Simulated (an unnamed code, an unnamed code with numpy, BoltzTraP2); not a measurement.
# Strain and the band edges of CdCl2, part 2 of 2

What does a small strain do to the gap and valleys of CdCl2? The cell was relaxed beforehand at this level; its volume lies 5.8 % over that of the starting entry.

unnamed code; DFT PBEsol, scalar-relativistic, plane waves, PAW.

So far. Step 5 (Strained cell: uniform, -0.5 %): The pressure is 0.26 GPa.

The database entry behind the starting cell has ideal inner coordinates that were not refined, so it need not match the best structure at ambient conditions.

## Step 8: Strained cell: along z, +0.5 %

A stretch along z gives the potentials and stresses for that axis.

The cell differs from the one that the last finished run ended in (a 6.626 → 6.658 Å, b 6.626 → 6.658 Å, c 6.629 → 6.658 Å).

File input.yaml:

```yaml
crystal:
  lattice:
    - [1.9101738638, 1.1028392155, 6.2825041091]
    - [-1.9101738638, 1.1028392155, 6.2825041091]
    - [0.0, -2.2056789679, 6.2825040139]
  atoms:
    - { symbol: Cd, position: [1.0, 0.0, 0.0] }
    - { symbol: Cl, position: [0.2572714186, 0.2572714186, 0.2572714186] }
    - { symbol: Cl, position: [0.7427285814, 0.7427285814, 0.7427285814] }
kpoints:
  mp_grid: { grid: [6, 6, 6] }
hamiltonian:
  xc: pbesol
scf:
  occupations: { method: gaussian, width: 0.01 }
  n_extra_bands: 7
output:
  forces: true
  stress: true
  eigenvalues: true
  eigenstates: { kpoints: [[0.0, 0.0, 0.0], [0.5, 0.5, 0.5]] }
  write_potential: true
  volumetric_format: npy
relax:
  adjacent_minimum: "off"
  f_tol: 0.002
  max_steps: 30
```

Run with:

```
$ dft run input.yaml --threads 2 --pin off --max-ram 5120MiB --backend cpu --events-out ev --progress --plain --runs-dir out
```

Numbers of over 12 decimals in the logs are rounded to 6 here.

The log of the run:

```text
[...]
Crystal: 3 atoms, lattice volume = 79.409 Å³
Basis set: ecut = 420 eV, 1527 PW (Γ), FFT grids on a1−a2, a2, −a2+a3, exchange–correlation on 54×90×54 points (8 copies of the dense FFT grid, shifted against one another)
Bands: 24, of which v1, the nominal top of the filled ones, is band 17 counted from 1 (16 counted from 0)
Symmetry: 12 space group operations
[...]
k-point 31: bands = [... 13 lower, 2.3876, 2.3876, 3.0441, 3.0441, 7.4940, 9.1292, 12.3041, 12.3041, ... 3 higher]
--- Relaxed structure (4 steps of the walk, 4 accepted, 0 SCFs on fresh bases) ---
  F+E_penalty+E_count = -10308.94242679 eV   max|allowed force component| = 1.905e-4 eV/Å
  atoms:
    - { symbol: Cd, position: [1.0, 0.0, 0.0] }
    - { symbol: Cl, position: [0.257640, 0.257640, 0.257640] }
    - { symbol: Cl, position: [0.742360, 0.742360, 0.742360] }
[key lines of the parts left out:]
SCF converged after 3 iterations
Free energy (F): -10308.942427 eV
Fermi energy:    4.858293 eV
P = ⅓ Tr σ = -0.0097 GPa (-0.097 kbar)
```

The job ended after 8.2 s (2 threads of Intel Xeon Platinum 8259CL at 2.50GHz (Skylake/Cascade Lake), shared host; peak memory 0.41 GiB; 15 s of CPU time).

From the run's Fermi level; bands 1 to 17 are filled. Levels at the listed points:

```csv
k1,k2,k3,band 15 (eV),band 16 (eV),band 17 (eV),band 18 (eV),band 19 (eV),band 20 (eV)
0,0,0,-2.175,-1.857,-1.857,1.814,4.327,7.302
0.5,0.5,0.5,-2.471,-1.814,-1.814,2.636,4.271,7.446
```

## Step 9: Strained cell: along z, -0.5 %

The same strain reversed: the difference of the two runs gives the linear term.

input.yaml, as its differences from that of step 8:

```diff
@@ -2,5 +2,5 @@
   lattice:
-    - [1.9101738638, 1.1028392155, 6.2825041091]
-    - [-1.9101738638, 1.1028392155, 6.2825041091]
-    - [0.0, -2.2056789679, 6.2825040139]
+    - [1.9101738638, 1.1028392155, 6.2199916304]
+    - [-1.9101738638, 1.1028392155, 6.2199916304]
+    - [0.0, -2.2056789679, 6.2199915362]
   atoms:
```

The log of the run:

```text
[...]
Crystal: 3 atoms, lattice volume = 78.619 Å³
Basis set: ecut = 420 eV, 1527 PW (Γ), FFT grids on a1−a2, a2, −a2+a3, exchange–correlation on 54×90×54 points (8 copies of the dense FFT grid, shifted against one another)
Bands: 24, of which v1, the nominal top of the filled ones, is band 17 counted from 1 (16 counted from 0)
Symmetry: 12 space group operations
[...]
k-point 31: bands = [... 13 lower, 2.4928, 2.4928, 3.1563, 3.1563, 7.6305, 9.2465, 12.4199, 12.4199, ... 3 higher]
--- Relaxed structure (4 steps of the walk, 4 accepted, 0 SCFs on fresh bases) ---
  F+E_penalty+E_count = -10308.94242613 eV   max|allowed force component| = 1.786e-4 eV/Å
  atoms:
    - { symbol: Cd, position: [1.0, -5.551115123125783e-17, 0.0] }
    - { symbol: Cl, position: [0.256905, 0.256905, 0.256905] }
    - { symbol: Cl, position: [0.743095, 0.743095, 0.743095] }
[key lines of the parts left out:]
SCF converged after 3 iterations
Free energy (F): -10308.942426 eV
Fermi energy:    4.963910 eV
P = ⅓ Tr σ = 0.0162 GPa (0.162 kbar)
```

Elapsed: 7.3 s, on 2 threads; peak memory 0.43 GiB.

From the run's Fermi level; bands 1 to 17 are filled. Levels at the listed points:

```csv
k1,k2,k3,band 15 (eV),band 16 (eV),band 17 (eV),band 18 (eV),band 19 (eV),band 20 (eV)
0,0,0,-2.145,-1.856,-1.856,1.808,4.326,7.297
0.5,0.5,0.5,-2.471,-1.808,-1.808,2.667,4.283,7.456
```

## Step 10: Deformation potentials

Levels of different cells share no zero. Differences between bands need none; single edges are taken against a deep semicore band.

This step: DFT PBEsol, scalar-relativistic, plane waves, PAW (unnamed code with numpy post-processing).

Numbers from this step:

* modulus for uniform scaling (Voigt): 16.1 GPa
* conduction volume potential: -1.086 eV, from the deepest semicore band
* valence volume potential: -1.207 eV, from the deepest semicore band
* longitudinal constants: 49.4, 49.4, 3.6 GPa, along x, y and z of the run's Cartesian frame, ions relaxed
* effective acoustic potentials: 1.72, 1.52 eV, electrons and holes, as the scattering model takes them: the volume part, with a shear part where a uniaxial potential or b and d were obtained; below cubic symmetry the r.m.s. over the strain directions that were run, each counted once
* bulk modulus: 3.5 GPa
* volume deformation potential of the gap: 0.121 eV, dE_gap/dlnV

Central differences at +-0.005; hydro per unit volume strain; mean over a degenerate set; potential at the nuclei: smooth potential under a Gaussian of 0.2 Å, mean over atoms; neither reference gives absolute potentials. Deformation, by row:

```csv
strain,band,point,kx (Å⁻¹),ky (Å⁻¹),kz (Å⁻¹),"dE/d(strain), from the electrostatic potential at the nuclei (eV)",the same from the deepest semicore band (eV),lowest branch less the mean (eV),highest branch less the mean (eV)
hydro,conduction,Γ,0,0,0,-,-1.086,-,-
hydro,valence,T,0,0,-0.503,-,-1.207,0,0
xx,conduction,Γ,0,0,0,-,-2.177,-,-
xx,valence,T,0,0,-0.503,-,-1.703,-1.295,1.295
zz,conduction,Γ,0,0,0,-,1.09,-,-
zz,valence,T,0,0,-0.503,-,-0.231,0,0
```

One per cent more volume, by uniform scaling, moves the gap of 3.62 eV by +1 meV.

## Step 11: Summary of results

```yaml
modulus_for_uniform_scaling_voigt: 16.1 GPa
conduction_volume_potential: -1.086 eV, from the deepest semicore band
valence_volume_potential: -1.207 eV, from the deepest semicore band
longitudinal_constants: 49.4, 49.4, 3.6 GPa, along x, y and z of the run's Cartesian frame, ions relaxed
effective_acoustic_potentials: 1.72, 1.52 eV, electrons and holes, as the scattering model takes them: the volume part, with a shear part where a uniaxial potential or b and d were obtained; below cubic symmetry the r.m.s. over the strain directions that were run, each counted once
bulk_modulus: 3.5 GPa
volume_deformation_potential_of_the_gap: 0.121 eV, dE_gap/dlnV
```

The gap changes by 0.12 eV per unit of uniform volume strain; no pressure coefficient is given, since the simple scheme used here fails for monoclinic and triclinic cells, for very soft cells and where levels near the edge can cross. The gap hardly moves with uniform scaling of the cell. Differences between bands need no reference. Shifts of a single edge depend on the reference, and the one used here is not absolute. Spin–orbit coupling is left out, which can shift and split bands of the heavier elements. If the crystal is layered, the relaxed spacing and all that follows from it lack the dispersion forces that bind the layers.

[Launcher and loader lines and one remark on files are left out of these logs.]

[Logs are printed without paths, hosts, clocks, repeated set-up lines and the standing remarks that a program may print on its own settings, such as how far it seeks lower states.]

[Hosts, paths, dates, database ids (printed as entryN), source tags and the programs' standing remarks are cut or masked in the printed files.]
